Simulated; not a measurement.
# Si_C (site 2) in SiC (P6_3mc), charge −2, part 2 of 2

Aim: the structure, spin and electronic states of Si_C (site 2) in SiC (P6_3mc) with charge −2. The model is a cell of 108 host atoms with 1 C taken out and 1 Si put in.

Plane-wave PAW DFT, r2SCAN; relaxation and single points of a defect supercell at fixed charge in a uniform background.

So far: Set-up; Relaxing the atoms, r2SCAN.

## Step 3: Levels and charges at this geometry

Level of this step: plane-wave PAW DFT, r2SCAN; single point of a charged defect supercell on the structure relaxed with r2SCAN; PAW set soft_1.

Defect states can disperse in a cell of this size, so the energy is taken again at a 2×2×2 shifted mesh, on the relaxed structure. This run also reports how far each state near the gap is spread.

The sampling is now a 2×2×2 shifted mesh.

qm2.point/input.yaml reads:

```yaml
crystal:
  checkpoint: "../qm2.relax.run"
  host: checkpoint
total_charge: -2
basis:
  ecutwfc: 500
  xc_grid: 2
hamiltonian:
  xc: r2scan
  pseudopotentials: { kind: paw, paw: { folder: soft_1 } }
kpoints:
  mp_grid: { grid: [2, 2, 2], shift: [0.5, 0.5, 0.5] }
scf:
  occupations: { method: fermi_dirac, width: 0.01 }
  max_iter: 100
output:
  forces: true
  eigenvalues: true
  charged_corrections:
    epsilon: [7.09, 7.09, 7.35]
    static_epsilon: [10.43, 10.43, 10.95]
    defect_position: [0.666667, 0.666667, 0.374367]
  eigenstates: { localisation: true }
  populations: true
  band_densities: [{ bands: [v1, v1] }, { bands: [c1, c1] }]
  write_density: true
  write_potential: true
  volumetric_format: npy
  elf: true
checkpoint:
  read: "../qm2.relax.run"
  write: "../qm2.point.run"
  compress: false
  write_wavefunctions: false
  write_every: 100000
```

Launch:

```
> dft run input.yaml --threads 8 --pin off --max-ram 15073MiB --backend cpu --events-out ev --progress --plain --runs-dir out
```

Numbers of over 12 decimals in the logs are rounded to 6 here.

The program printed:

```text
[...]
crystal.checkpoint: the structure is that of <dir>, a `relax` run, at its step 8: its result, under r2scan at a charge of -2 e; 108 atoms read, 0 with a starting moment; crystal.structure_sha256 for this input is
[...]
Crystal: 108 atoms, lattice volume = 1116.095 Å³
Basis set: ecut = 500 eV, 28399 PW (Γ), exchange–correlation on 144×144×240 points (8 copies of the dense FFT grid, shifted against one another)
Bands: 325, of which v1, the nominal top of the filled ones, is band 217 counted from 1 (216 counted from 0)
Symmetry: 1 space group operations
[...]
k-points: 4 of 8 (time reversal used)
[...]
Stability of the state it starts from, as read at its close in the unpolarized treatment: not read negative (Ritz values of 1 − χ₀K, real part plus size of imaginary part, from 1.1 to 1.7, by its mixing steps under no symmetry)
[...]
SCF iter  10: F=-48490.413344 eV  HF=-48490.413344 eV  |F-HF|=2.03e-8  |Δ(HF+E_count)|=   4.05e-8  Δρ=7.40e-7  dr2=2.79e-8  dr2_τ=5.57e-10  ethr=2.30e-11  ⟨swp⟩=13.8  Hψ=8888  notcnv=0
SCF 1 converged in 10 iterations: F = -48490.413344 eV  dr2 = 2.79e-8
[...]
SCF converged after 10 iterations
Free energy (F): -48490.413344 eV
[...]
Internal energy: -48490.399940 eV  (E = F + TS)
E sigma→0 (E₀):  -48490.406642 eV
Entropy (-TS):   -0.013403 eV (-0.124 meV/atom)
Fermi energy:    12.168350 eV
[...]
--- Forces (eV/Å), atoms counted from 1 ---
  atom   1  Si     0.10295462    -0.05413149     0.08170226
  atom   2  Si    -0.11735672     0.08369227     0.01577310
  [... 5 atoms left out ...]
  atom   8  C      0.16852589    -0.11005010    -0.00067810
  [... 23 atoms left out ...]
  atom  32  C      0.22295520    -0.22657425    -0.10095772
  [... 17 atoms left out ...]
  atom  50  Si    -0.02913093     0.01817869     0.00080127
  [... 5 atoms left out ...]
  atom  56  C      0.12055508    -0.19944075    -0.02227414
  [... 5 atoms left out ...]
  atom  62  Si     0.16012119    -0.10681846     0.07474412
  [... 5 atoms left out ...]
  atom  68  C      0.10298523    -0.03058603    -0.14173728
  [... 23 atoms left out ...]
  atom  92  C      0.25086306    -0.15836154    -0.10430423
  [... 5 atoms left out ...]
  atom  98  Si    -0.00992993     0.03277897    -0.02218002
  [... 2 atoms left out ...]
  atom 101  Si     0.08943538    -0.13784529     0.08538007
  [... 2 atoms left out ...]
  atom 104  Si     0.11665469    -0.14837199    -0.07238230
  [... 4 atoms left out ...]
  max |Σ_I F_I| component: 5.72e-2 eV/Å
[...]
F Makov-Payne    = n/a  (the rows are of the electrons' constant alone; dft place-levels tells what screens the charge)
[...]
--- Band table (eV) ---
[...]
[... further k-points left out ...]
--- Löwdin populations: 108 sites ---
  site symbol       q [e]
     0     Si      2.9484
     1     Si      2.9433
  [... 5 atoms left out ...]
     7      C      4.9888
  [... 23 atoms left out ...]
    31      C      4.9901
  [... 17 atoms left out ...]
    49     Si      3.1781
  [... 5 atoms left out ...]
    55      C      4.9894
  [... 5 atoms left out ...]
    61     Si      3.1878
  [... 5 atoms left out ...]
    67      C      4.9897
  [... 23 atoms left out ...]
    91      C      4.9905
  [... 5 atoms left out ...]
    97     Si      3.1797
  [... 2 atoms left out ...]
   100     Si      3.1986
  [... 2 atoms left out ...]
   103     Si      4.2232
  [... 4 atoms left out ...]
  spilling = 0.010921 (of n_electrons = 434.000000)
--- Band densities, each state counted as filled ---
  window                                       electrons  max residual (eV)  cut levels
  bands: [v1, v1]                               2.000000             4.1e-9           0
  bands: [c1, c1]                               2.000000             7.0e-5           0
```

It took 2.2 min on 8 threads of Arm Neoverse V1, shared host; peak memory 8.2 GiB; 17 min of CPU time.

Reading the cycles: dr2 is the Hartree energy of the density residual (eV), the measure of convergence; HF is the Harris–Foulkes estimate of the energy, which meets the free energy F at convergence.

Under r2SCAN at a 2×2×2 shifted mesh the largest force component on this structure is 0.25 eV/Å, so it isn't at rest in these settings.

States next to the filling edge at the first k-point, on the run's own zero (eigenstates.tsv). The participation number counts the atoms that a state is spread over, of 108; bands count from 0.

```tsv
spin	band	energy (eV)	occupation	participation	largest share on	share
both	211	8.970	2.00	75.8	C43	0.02
both	212	9.035	2.00	76.4	Si104	0.02
both	213	9.289	2.00	18.7	Si104	0.18
both	214	9.533	2.00	19.2	Si104	0.17
both	215	9.759	2.00	12.4	Si104	0.21
both	216	12.165	1.16	99.8	Si64	0.02
both	217	12.276	0.00	100.9	Si87	0.02
both	218	12.480	0.00	95.5	Si63	0.02
both	219	12.566	0.00	97.1	Si16	0.02
both	220	12.829	0.00	103.9	Si104	0.02
both	221	13.310	0.00	99.1	Si99	0.02
```

Valence electrons by atom (Löwdin), nearest atoms first, with the excess over far atoms of the same element, which can also hold differences between inequivalent host sites (the log counts sites from 0):

```tsv
atom	distance from the centre (Å)	electrons	excess
Si104	0.06	4.223	1.263
Si50	2.09	3.178	0.218
Si98	2.13	3.180	0.220
Si101	2.17	3.199	0.239
Si62	2.18	3.188	0.228
C92	3.08	4.990	-0.001
C32	3.10	4.990	-0.001
C56	3.11	4.989	-0.002
```

Valence density in the ac plane at fractional y = 0.667, through the centre, with atoms of Si and C within 0.45 Å of it. It is the smooth field of the valence electrons, not physical close to the nuclei.

Ten even steps from '0' (0.1 e/Å³) to '9' (1.6 e/Å³), each cell a mean:
```
11110011111100111111100111
64100013553100014642000025
98410137996310148995211259
87421136886311247875211257
11111111111111111111111111
00011100000011100000011000
00123210000133210000233200
00134310000234310001244210
00011100000011100000111100
00001100000011100000111000
11122221111222221112222211
01222221001222221002222220
11110011111100012321100111
64100013552100013332000025
98411148995201121112110259
87421247885211221112211257
11111111111101111111110111
00001100000001000000011000
00123210000123200000133100
00134310000244310001244210
00011100000111100000111100
00011100000011000000011000
11122211111222211111222211
01222221002222221012222221
```
Columns run along a (9.2 Å), rows up along c (15.1 Å). Atoms in or near the plane, at fractional coordinates: Si at (0.00, 0.50), Si at (0.00, 0.00), C at (0.00, 0.87), C at (0.00, 0.38), Si at (0.33, 0.50), Si at (0.33, 0.00), C at (0.33, 0.87), C at (0.33, 0.38), Si at (0.67, 0.52), Si at (0.67, 0.00), C at (0.67, 0.88), Si at (0.67, 0.37).

Electrostatic potential energy in the ac plane at fractional y = 0.667, through the centre, with atoms of Si and C within 0.45 Å of it. With pseudopotentials it is smooth inside the atoms' cores, unlike the true potential.

Values in eV, 13 rows by 16 columns, each cell a mean:
```
-11   1  11   9  -5 -11  -6   9  11   1 -11  -9   6  11   6  -9
-24   2   7   8  -6 -24  -8   7   7   3 -22 -17   7   6   7 -16
  8   9   4   6  10   8  10   6   5   9   9   9   8   4   8  10
 13  11   7   8  12  13  12   8   7  11  13  12  10   6   9  12
 11   9   3   5  10  11  10   5   3   8  11  11   7   3   6  11
 -1   8  10  10   5  -1   5  10  10   3  -8  -6   7  10   9   2
-17  -8   9   7 -17 -15 -16   7  10  -5 -12 -14   3  11   1 -20
-12   6  11  11  -2 -13   2  12  11   0  -9  -8   7  12  10  -6
-10   4   3   4  -3 -11   2   7   7  -2  -9  -9   5   7   7  -5
 13  11   9  10  12  13  12  10  10  12  12  12  12  10  10  12
 12   8   1   4  10  12  10   4   2   9  12  11   7   1   7  11
 10  10   8   9  10  10  10   9   8  10  10  10   9   8  10  10
-12  -3   9   8  -9 -11  -9   7   9  -3 -12 -13   3   9   4 -13
```
Columns run along a (9.2 Å; values clipped at the 3rd and 97th percentile), rows up along c (15.1 Å). Atoms in or near the plane, at fractional coordinates: Si at (0.00, 0.50), Si at (0.00, 0.00), C at (0.00, 0.87), C at (0.00, 0.38), Si at (0.33, 0.50), Si at (0.33, 0.00), C at (0.33, 0.87), C at (0.33, 0.38), Si at (0.67, 0.52), Si at (0.67, 0.00), C at (0.67, 0.88), Si at (0.67, 0.37).

ELF in the ac plane at fractional y = 0.667, through the centre, with atoms of Si and C within 0.45 Å of it. It is the smooth field of the valence electrons, not physical close to the nuclei.

Ten even steps from '_' (0.03) to '@' (0.90), each cell a mean:
```
++====------==--====--==----======++======----==--==
@@@@**::__..++%%@@@@%%==..__::**@@@@@@##--____--##@@
--**%%++::==####----####==::++%%**--++%%##----**%%++
==##@@##--**%%%%++++%%%%++==##@@##==**@@%%==++%%%%**
==++==--::--==++========--::--============::--======
____..==++==::________::==++--..________--++++--____
__..==##@@%%++..____::**%%@@##==______--**%%%%**::__
__::**@@@@@@**::____--##@@@@%%++..__..==%%@@@@%%==__
__..::==++==--..____..--======::______..--====--..__
__..::--==--::..____..----------::::::----------::..
::==**********++::::++##****####==::--**##********--
----##%%##%%##==--::++%%######++::--::++######%%**--
++====------====++==----::::--**%%%%%%**--::::--====
@@@@**::__..++%%@@@@%%==__..==##@@@@@@%%==..__--##@@
::**%%++::++%%**--==##**--==##**--==--++##==--++##++
==##@@##==**@@##==**%%##==**@@%%==--==%%@@##==##%%**
======--::--======++++--::==****==--==****==::--==++
____..--++==..________::--==::..________::--==::____
__..==##%%%%++..____..++%%%%##--______::**%%%%**::__
__::**@@@@@@**::____--##@@@@%%++..__..==%%@@@@%%==..
__..::==++==--..____..--++++==::______::==++++==::__
__..::--==--::..____..::--==--::..__..::--==--::..__
::==**********++::::++**********==::--**********++--
--==##%%##%%%%==----++%%%%##%%##------**%%####%%**--
```
Columns run along a (9.2 Å), rows up along c (15.1 Å). Atoms in or near the plane, at fractional coordinates: Si at (0.00, 0.50), Si at (0.00, 0.00), C at (0.00, 0.87), C at (0.00, 0.38), Si at (0.33, 0.50), Si at (0.33, 0.00), C at (0.33, 0.87), C at (0.33, 0.38), Si at (0.67, 0.52), Si at (0.67, 0.00), C at (0.67, 0.88), Si at (0.67, 0.37).

From the caveats of place-levels on the r2SCAN run of this state at a 2×2×2 shifted mesh, each cut to its opening words:

- charge −2: it parts from the run at its places by a charge that spreads by about 3.7 Å along one vector (1.4 Å or more is wide), by its potential at epsilon [7.09, 7.09, [...]
- charge −2: a band-filling correction moves a carrier to the host's band edge, which changes its energy by -0.844 eV
- charge −2: its alignment with the host at atomic sites is doubtful: the mean over the far sites moves by -0.1435 eV from their farther parts to their nearer, more than [...]
- charge −2: the host's ions (past the first shell or, of a walk that freed a part, those that it held) aren't shown at rest: they stand up to 0.099 Å off their sites, 1.54 [...]
- charge −2: its sublattices stand up to 0.0264 Å off the host's, which by the two runs' forces adds about +0.05 eV to its energy against the host's, and moves the band [...]

## Step 4: Outcome

```yaml
charge: −2
total_moment: none, the run has no spin polarisation
energy_gained_in_the_first_finished_relaxation_of_this_state_as_set_up: 9.05 eV, from the randomly displaced start
largest_displacement_from_the_ideal_sites: 0.30 Å
neighbours_of_si104: Si 2.14, Si 2.14, Si 2.14, Si 2.16, C 3.11, C 3.11, C 3.12, C 3.13, C 3.14, C 3.14, C 3.15, C 3.15, C 3.17 Å
move_of_si104_off_its_site: 0.05 Å
states_at_the_filling_edge: filled in part
```

**Reading.** At charge −2 the cell relaxes by 9.05 eV from its start (a figure that depends in part on that start) in its first finished relaxation; after the last one (r2SCAN) atoms stand up to 0.30 Å from the ideal sites. place-levels (r2SCAN) holds charge −2 at 0 μB (lowest) and 2 μB (0.02 eV over the lowest), and puts (−1/−2) at 2.45 eV (with band filling) above the valence top, with a gap of 2.37 eV. The energy fell by 9.055 eV from the randomly displaced start; against the sites as typed, Si62 ends farthest off, by 0.30 Å, once the mean shift is taken out. Against a neutral run at the same places, place-levels reads the difference in charge as wide (3.71 Å where it is widest against the cell, wide from 1.39 Å); the carrier so read can be that of either run. Under r2SCAN at a 2×2×2 shifted mesh, some levels at the filling edge are filled in part, under a smearing of 0.01 eV. Under r2SCAN at a 2×2×2 shifted mesh, the place-levels run that reads this state adds a band-filling term of -0.84 eV, which it does where it finds carriers beyond a band edge of the host. Limits: r2SCAN makes the gap too small and tends to spread out bound carriers; force components of up to 0.25 eV/Å remain in a run at the final settings.

[Logs are printed without paths, hosts, clocks, repeated set-up lines and the standing remarks that a program may print on its own settings, such as how far it seeks lower states.]

[Hosts, paths, dates, database ids (printed as entryN), source tags and the programs' standing remarks are cut or masked in the printed files.]

[A defect's name tells the site on which it was built; relaxed atoms can leave that site.]

[For some hosts the program warned that the k-mesh of the response run may be too coarse for force constants and the static dielectric constant; such warnings are not shown here.]
